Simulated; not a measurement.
# TiRh (Pm-3m): a soft mode frozen in, part 2 of 3

Which phase does TiRh (Pm-3m) fall into along its unstable mode, and how much energy does it gain?

DFT PBEsol, scalar-relativistic, plane waves, PAW; PAW set soft_1.

So far, highest frequency on the path or at a solved wavevector (cm⁻¹): step 2 (phonons on a q mesh) 267. Also lowest frequency on the path (cm⁻¹): step 2 -98.3.

## (5) Energy along the mode, all amplitudes (two of the runs are shown above)

An imaginary frequency means negative curvature, so the energy should fall and then rise again as anharmonic terms take over.

This step gave:

```
depth at the lowest point sampled  : 0.58 meV/atom
largest atomic shift at that point : 0.08 Å
```

Table of energy from the parent by largest atomic shift:

```csv
largest atomic shift (Å),energy from the parent (meV/atom)
0.0000,0
0.0400,-0.312
0.0800,-0.58
0.1400,2.48
0.2200,19.7
```

Displacement at unit largest shift by atom:

```
atom   x (Å)   y (Å)   z (Å)   size
 Ti1   0.000   0.000  -0.378  0.378
 Ti2   0.000   0.000   0.378  0.378
 Ti3   0.000   0.000   0.378  0.378
 Ti4   0.000   0.000  -0.378  0.378
 Rh5  -0.707  -0.707   0.000  1.000
 Rh6   0.707   0.707   0.000  1.000
 Rh7   0.707   0.707   0.000  1.000
 Rh8  -0.707  -0.707   0.000  1.000
```

The lowest of the steps tried is at 0.08 Å, 0.58 meV/atom below the parent; the bottom of the well need not coincide with a step.

## (6) Relaxing from the distorted cell

Starting from the lowest point found, all atoms and the cell are let go, so that strain and other modes of the same symmetry can join in.

File input.yaml:

```yaml
crystal:
  lattice:
    - [-3.070674756, 3.070674756, 0.0]
    - [-3.070674756, -3.070674756, -3.070674756]
    - [-3.070674756, -3.070674756, 3.070674756]
  atoms:
    - { symbol: Ti, position: [0.5, 0.2549195636, 0.7450804364] }
    - { symbol: Ti, position: [0.0, -0.0049195636, 0.5049195636] }
    - { symbol: Ti, position: [0.5, 0.7450804364, 0.2549195636] }
    - { symbol: Ti, position: [0.0, 0.5049195636, -0.0049195636] }
    - { symbol: Rh, position: [0.5, 0.7592110932, 0.7592110932] }
    - { symbol: Rh, position: [0.0, 0.4907889068, 0.4907889068] }
    - { symbol: Rh, position: [0.5, 0.2407889068, 0.2407889068] }
    - { symbol: Rh, position: [1.0, 1.0092110932, 0.0092110932] }
kpoints:
  mp_grid: { grid: [8, 8, 8] }
hamiltonian:
  xc: pbesol
  pseudopotentials: { kind: paw, paw: { folder: soft_1 }, xc_functional: pbe }
scf:
  occupations: { method: methfessel_paxton, width: 0.2 }
output:
  forces: true
  stress: true
  eigenvalues: true
relax:
  adjacent_minimum: "off"
  f_tol: 0.002
  max_steps: 120
  cell: { stress_tol: 0.03 }
```

Run with:

```bash
$ dft run input.yaml --threads 4 --pin off --max-ram 10240MiB --backend cpu --events-out ev --progress --plain --runs-dir out
```

Numbers of over 12 decimals in the logs are rounded to 6 here.

Output:

```text
[...]
Crystal: 8 atoms, lattice volume = 115.814 Å³
Basis set: ecut = 420 eV, 2275 PW (Γ), exchange–correlation on 60×72×72 points (8 copies of the dense FFT grid, shifted against one another)
Bands: 70, of which v1, the nominal top of the filled ones, is band 58 counted from 1 (57 counted from 0)
Symmetry: 8 space group operations
[...]
k-points: 105 of 512
[...]
SCF iter   1: F=—  HF=-35278.609094 eV  |F-HF|=—  |Δ(HF+E_count)|=         —  Δρ=3.69e-1  dr2=2.56e2  ethr=3.10e-3  ⟨swp⟩=4.2  Hψ=21273  notcnv=0
[...]
SCF iter  10: F=-35256.572439 eV  HF=-35256.572439 eV  |F-HF|=1.56e-9  |Δ(HF+E_count)|=   1.28e-8  S|Δr|=    0.00e0  Δρ=1.19e-6  dr2=1.88e-9  ethr=8.62e-11  ⟨swp⟩=3.1  Hψ=16984  notcnv=0
SCF 1 converged in 10 iterations: F = -35256.572439 eV  dr2 = 1.88e-9
[...]
relax step   1: F+E_penalty+E_count = -35256.57243898 eV  Δ(F+E_penalty+E_count) = +0.000e0 eV  max|allowed force component| = 9.454e-2 eV/Å  Δτ_max = 0.0000 Å  P = +0.155 GPa  Ω = 115.814 Å³  (10 SCF iters, dr2 threshold 1.00e-7 eV, accepted)
Crystal: 8 atoms, lattice volume = 115.953 Å³
[...]
iter 1 solved again at ethr=3.85e-5 eV; its pass at ethr=3.10e-3 eV (dr2=4.46e-2 eV) is discarded
[...]
SCF iter   6: F=-35256.588279 eV  HF=-35256.588279 eV  |F-HF|=1.27e-7  |Δ(HF+E_count)|=   4.84e-7  S|Δr|=    0.00e0  Δρ=1.43e-5  dr2=1.93e-7  ethr=5.16e-10  ⟨swp⟩=5.8  Hψ=27203  notcnv=0
SCF 2 converged in 6 iterations: F = -35256.588279 eV  dr2 = 1.93e-7
relax step   2: F+E_penalty+E_count = -35256.58827858 eV  Δ(F+E_penalty+E_count) = -1.584e-2 eV  max|allowed force component| = 1.385e-1 eV/Å  Δτ_max = 0.0274 Å  P = -0.147 GPa  Ω = 115.953 Å³  energy of the carried Pulay correction = -6.094e-5 eV  (6 SCF iters, dr2 threshold 5.99e-7 eV, accepted)
Crystal: 8 atoms, lattice volume = 116.592 Å³
Basis set: ecut = 420 eV, 2283 PW (Γ), exchange–correlation on 60×72×72 points (8 copies of the dense FFT grid, shifted against one another)
[...]
SCF iter   7: F=-35256.463171 eV  HF=-35256.463171 eV  |F-HF|=1.14e-7  |Δ(HF+E_count)|=   1.46e-6  S|Δr|=    0.00e0  Δρ=1.98e-5  dr2=3.89e-7  ethr=6.90e-10  ⟨swp⟩=6.9  Hψ=29985  notcnv=0
SCF 3 converged in 7 iterations: F = -35256.463171 eV  dr2 = 3.89e-7
[...]
relax step   3: F+E_penalty+E_count = -35256.46317067 eV  Δ(F+E_penalty+E_count) = +1.251e-1 eV  max|allowed force component| = 6.189e-1 eV/Å  Δτ_max = 0.1962 Å  P = -1.150 GPa  Ω = 116.592 Å³  energy of the carried Pulay correction = -3.402e-4 eV  (7 SCF iters, dr2 threshold 8.00e-7 eV, rejected (line search))
[... from here on, the SCF cycles and remarks between the steps are left out ...]
relax step   4: F+E_penalty+E_count = -35256.63949837 eV  Δ(F+E_penalty+E_count) = -5.122e-2 eV  max|allowed force component| = 2.180e-1 eV/Å  Δτ_max = 0.0557 Å  P = -0.340 GPa  Ω = 115.993 Å³  energy of the carried Pulay correction = -7.862e-5 eV  (10 SCF iters, accepted)
relax step   5: F+E_penalty+E_count = -35256.72804833 eV  Δ(F+E_penalty+E_count) = -8.855e-2 eV  max|allowed force component| = 2.079e-1 eV/Å  Δτ_max = 0.0975 Å  P = -0.322 GPa  Ω = 115.960 Å³  energy of the carried Pulay correction = -6.394e-5 eV  (7 SCF iters, dr2 threshold 8.00e-7 eV, accepted)
relax step   6: F+E_penalty+E_count = -35256.74226992 eV  Δ(F+E_penalty+E_count) = -1.422e-2 eV  max|allowed force component| = 1.517e-1 eV/Å  Δτ_max = 0.0374 Å  P = -0.044 GPa  Ω = 115.885 Å³  energy of the carried Pulay correction = -3.117e-5 eV  (6 SCF iters, dr2 threshold 8.00e-7 eV, accepted)
relax step   7: F+E_penalty+E_count = -35256.75102078 eV  Δ(F+E_penalty+E_count) = -8.751e-3 eV  max|allowed force component| = 1.155e-1 eV/Å  Δτ_max = 0.0742 Å  P = +1.819 GPa  Ω = 115.040 Å³  energy of the carried Pulay correction = +3.408e-4 eV  (6 SCF iters, dr2 threshold 8.00e-7 eV, accepted)
relax step   8: F+E_penalty+E_count = -35256.76318783 eV  Δ(F+E_penalty+E_count) = -1.217e-2 eV  max|allowed force component| = 9.580e-3 eV/Å  Δτ_max = 0.0271 Å  P = -0.442 GPa  Ω = 116.214 Å³  energy of the carried Pulay correction = -1.753e-4 eV  (6 SCF iters, dr2 threshold 8.00e-7 eV, accepted)
relax step   9: F+E_penalty+E_count = -35256.76380523 eV  Δ(F+E_penalty+E_count) = -6.174e-4 eV  max|allowed force component| = 5.626e-3 eV/Å  Δτ_max = 0.0031 Å  P = +0.089 GPa  Ω = 115.923 Å³  energy of the carried Pulay correction = -4.776e-5 eV  (5 SCF iters, dr2 threshold 8.00e-7 eV, accepted)
relax step  10: F+E_penalty+E_count = -35256.76382314 eV  Δ(F+E_penalty+E_count) = -1.791e-5 eV  max|allowed force component| = 4.065e-3 eV/Å  Δτ_max = 0.0021 Å  P = -0.000 GPa  Ω = 115.980 Å³  energy of the carried Pulay correction = -7.294e-5 eV  (5 SCF iters, dr2 threshold 6.30e-8 eV, accepted)
relax step  11: F+E_penalty+E_count = -35256.76384010 eV  Δ(F+E_penalty+E_count) = -1.696e-5 eV  max|allowed force component| = 1.787e-4 eV/Å  Δτ_max = 0.0009 Å  P = +0.003 GPa  Ω = 115.976 Å³  energy of the carried Pulay correction = -7.082e-5 eV  (5 SCF iters, dr2 threshold 4.66e-9 eV, accepted)
Basis set: ecut = 420 eV, 2261 PW (Γ), exchange–correlation on 60×80×80 points (8 copies of the dense FFT grid, shifted against one another)
[...]
SCF iter   7: F=-35256.764119 eV  HF=-35256.764119 eV  |F-HF|=0.00e0  |Δ(HF+E_count)|=  1.46e-11  S|Δr|=    0.00e0  Δρ=2.75e-8  dr2=1.41e-12  ethr=1.00e-12  ⟨swp⟩=5.0  Hψ=26611  notcnv=0
SCF 12 converged in 7 iterations: F = -35256.764119 eV  dr2 = 1.41e-12
relax step  12: F+E_penalty+E_count = -35256.76411886 eV  Δ(F+E_penalty+E_count) = -2.788e-4 eV  max|allowed force component| = 2.806e-4 eV/Å  Δτ_max = 0.0000 Å  P = +0.013 GPa  Ω = 115.976 Å³  stress off target by 2.72e-2 GPa  SCF on the basis re-selected at this cell (its energy is not comparable with the rows above)  (7 SCF iters)
basis re-selected at this cell: Δ(F+E_penalty+E_count) = -2.788e-4 eV, ΔP = +0.011 GPa vs the last step (what re-selecting the basis moved, of the pressure what is left beyond the Pulay correction that the steps carried, after the strain that the cell walked since its last selection, with what the two solves' SCF thresholds leave and, on support functions, any second-order correction that the steps lacked; it is no measure of the basis error at this ecutwfc). The dense FFT grid was sized anew with the basis: this SCF ran on 30×40×40 points, the steps before it on 30×36×36, so part of this shift can come from that change (see relax.cell in the input reference). [rest of the remark cut]
SCF converged after 7 iterations
[...]
Free energy (F): -35256.764119 eV
[...]
Internal energy: -35256.761531 eV  (E = F + TS)
E sigma→0 (E₀):  -35256.763472 eV
Entropy (-TS):   -0.002588 eV (-0.324 meV/atom)
Fermi energy:    18.863165 eV
[...]
--- Forces (eV/Å), atoms counted from 1 ---
  atom   1  Ti     0.00009063     0.00009063     0.00011832
  atom   2  Ti    -0.00009063    -0.00009063    -0.00011832
  atom   3  Ti     0.00009063     0.00009063    -0.00011832
  atom   4  Ti    -0.00009063    -0.00009063     0.00011832
  atom   5  Rh    -0.00028063    -0.00028063     0.00000000
  atom   6  Rh     0.00028063     0.00028063     0.00000000
  atom   7  Rh    -0.00006193    -0.00006193     0.00000000
  atom   8  Rh     0.00006193     0.00006193     0.00000000
  max |Σ_I F_I| component: 2.60e-18 eV/Å
--- Stress (GPa, compression-positive) ---
        0.018452       0.008739       0.000000
        0.008739       0.018452       0.000000
        0.000000       0.000000       0.002855
  P = ⅓ Tr σ = 0.0133 GPa (0.133 kbar)
--- Band table (eV; the first three rows and the last of 105) ---
  k-point 0: bands = [... 54 lower, 18.1619, 18.4944, 18.7222, 18.9817, 19.2162, 19.4659, 19.4791, 19.5898, ... 8 higher]
  k-point 1: bands = [... 54 lower, 17.7802, 18.4040, 18.8030, 18.9352, 19.3611, 19.4326, 19.5225, 19.5791, ... 8 higher]
  k-point 2: bands = [... 54 lower, 17.4212, 18.0106, 18.8092, 18.8146, 19.3605, 19.4272, 19.4554, 19.6144, ... 8 higher]
  k-point 104: bands = [... 54 lower, 17.9158, 17.9158, 18.0041, 18.0041, 18.6453, 18.6453, 19.2520, 19.2520, ... 8 higher]
--- Relaxed structure (11 steps of the walk, 10 accepted, 1 SCFs on fresh bases) ---
  F+E_penalty+E_count = -35256.76411886 eV   max|allowed force component| = 2.806e-4 eV/Å   (the final SCF, on the basis selected at the relaxed cell)
  cell:  # Å, volume = 115.9756 Å³
    - [-3.071697, 3.071697, 0.0]
    - [-3.216056, -3.216056, -2.934979]
    - [-3.216056, -3.216056, 2.934979]
  atoms:
    - { symbol: Ti, position: [0.5, 0.273054, 0.748036] }
    - { symbol: Ti, position: [0.0, -0.023054, 0.501964] }
    - { symbol: Ti, position: [0.5, 0.748036, 0.273054] }
    - { symbol: Ti, position: [0.0, 0.501964, -0.023054] }
    - { symbol: Rh, position: [0.5, 0.783440, 0.783440] }
    - { symbol: Rh, position: [0.0, 0.466560, 0.466560] }
    - { symbol: Rh, position: [0.5, 0.248581, 0.248581] }
    - { symbol: Rh, position: [1.000000, 1.001419, 0.00141931] }
```

Elapsed: 80 s, on 4 threads of Intel Xeon 6975P-C (Granite Rapids), shared host; peak memory 1 GiB; 5.2 min of CPU time.

Step by step:

```csv
step,energy less that of the first step (eV),largest force component (eV/Å),pressure (GPa),volume (Å³)
1,0.0000,0.0945,0.16,115.81
2,-0.0158,0.1385,-0.15,115.95
3,0.1093,0.6189,-1.15,116.59
4,-0.0671,0.2180,-0.34,115.99
5,-0.1556,0.2079,-0.32,115.96
6,-0.1698,0.1517,-0.04,115.89
7,-0.1786,0.1155,1.82,115.04
8,-0.1907,0.0096,-0.44,116.21
9,-0.1914,0.0056,0.09,115.92
10,-0.1914,0.0041,0.00,115.98
11,-0.1914,0.0002,0.00,115.98
12*,-0.1917,0.0003,0.01,115.98
```

Relaxation steps marked * repeat the geometry before them on a plane-wave basis chosen anew for their cell, so energy and pressure can jump there. Relaxation step 3 was tried and not accepted.

Forces are held to the 8 operations that the run works with; a distortion that breaks them can't arise in this run.

```csv
"conventional cell, symmetrised",before,after,change
a (Å),6.141,5.870,-4.4 %
b (Å),8.685,9.096,+4.7 %
c (Å),4.343,4.344,+0.0 %
volume (Å³/atom),14.48,14.50,+0.1 %
```

The atoms that moved most (Å, as changes of fractional coordinates times the final cell):

```csv
atom,dx,dy,dz,length
Rh6,0.156,0.156,0.000,0.220
Rh5,-0.156,-0.156,0.000,0.220
Ti3,-0.068,-0.068,0.045,0.106
Ti1,-0.068,-0.068,-0.045,0.106
Ti2,0.068,0.068,0.045,0.106
Ti4,0.068,0.068,-0.045,0.106
Rh8,0.050,0.050,0.000,0.071
Rh7,-0.050,-0.050,0.000,0.071
```

Numbers from this step:

```yaml
pressure: 0.01325 GPa
volume_per_atom: 14.50 Å³
```

The distorted start has space group Cmcm; the relaxation ends in Cmcm.

## (7) The new phase in its own primitive cell

The relaxed structure is symmetrised, reduced to its primitive cell and relaxed tightly, as its phonons need.

input.yaml, the sections that differ from step 6:

```yaml
crystal:
  lattice:
    - [2.934978531, -4.5481894461, 0.0]
    - [2.934978531, 4.5481894461, 0.0]
    - [0.0, 0.0, 4.3440349744]
  atoms:
    - { symbol: Ti, position: [0.8769643128, 0.6480540703, 0.25] }
    - { symbol: Ti, position: [0.1230356872, 0.3519459297, 0.75] }
    - { symbol: Ti, position: [0.3519459297, 0.1230356872, 0.25] }
    - { symbol: Ti, position: [0.6480540703, 0.8769643128, 0.75] }
    - { symbol: Rh, position: [0.8415595804, 0.1584404196, 0.25] }
    - { symbol: Rh, position: [0.1584404196, 0.8415595804, 0.75] }
    - { symbol: Rh, position: [0.3764193139, 0.6235806861, 0.25] }
    - { symbol: Rh, position: [0.6235806861, 0.3764193139, 0.75] }
relax:
  adjacent_minimum: "off"
  f_tol: 0.001
  max_steps: 60
  cell: { stress_tol: 0.01 }
# kpoints, hamiltonian, scf, output: as in step 6
```

Output:

```text
[...]
Crystal: 8 atoms, lattice volume = 115.976 Å³
Basis set: ecut = 420 eV, 2261 PW (Γ), exchange–correlation on 80×80×60 points (8 copies of the dense FFT grid, shifted against one another)
Bands: 70, of which v1, the nominal top of the filled ones, is band 58 counted from 1 (57 counted from 0)
Symmetry: 8 space group operations
[...]
k-points: 105 of 512
[...]
- [0.0, 0.0, 4.344079]
  atoms:
    - { symbol: Ti, position: [0.876953, 0.648052, 0.25] }
    - { symbol: Ti, position: [0.123047, 0.351948, 0.75] }
    - { symbol: Ti, position: [0.351948, 0.123047, 0.25] }
    - { symbol: Ti, position: [0.648052, 0.876953, 0.75] }
    - { symbol: Rh, position: [0.841544, 0.158456, 0.25] }
    - { symbol: Rh, position: [0.158456, 0.841544, 0.75] }
    - { symbol: Rh, position: [0.376411, 0.623589, 0.25] }
    - { symbol: Rh, position: [0.623589, 0.376411, 0.75] }
[key lines of the parts left out:]
SCF converged after 5 iterations
Free energy (F): -35256.764120 eV
Fermi energy:    18.860936 eV
P = ⅓ Tr σ = -0.0029 GPa (-0.029 kbar)
```

Run time: 24 s. Hardware: 4 threads; peak memory 0.98 GiB; 91 s of CPU time.

Little changed from the start: no atom moved by 0.005 Å and no cell edge by 0.1 %.

Numbers from this step:

```
pressure : -0.002870 GPa
```

The largest force component left is 0.32 meV/Å and the pressure is -0.003 GPa, within the tolerances set. The cell now holds 14.50 Å³/atom.

(Continued in part 3 of 3.)

[Logs are printed without paths, hosts, clocks, repeated set-up lines and the standing remarks that a program may print on its own settings, such as how far it seeks lower states.]

[Hosts, paths, dates, database ids (printed as entryN), source tags and the programs' standing remarks are cut or masked in the printed files.]
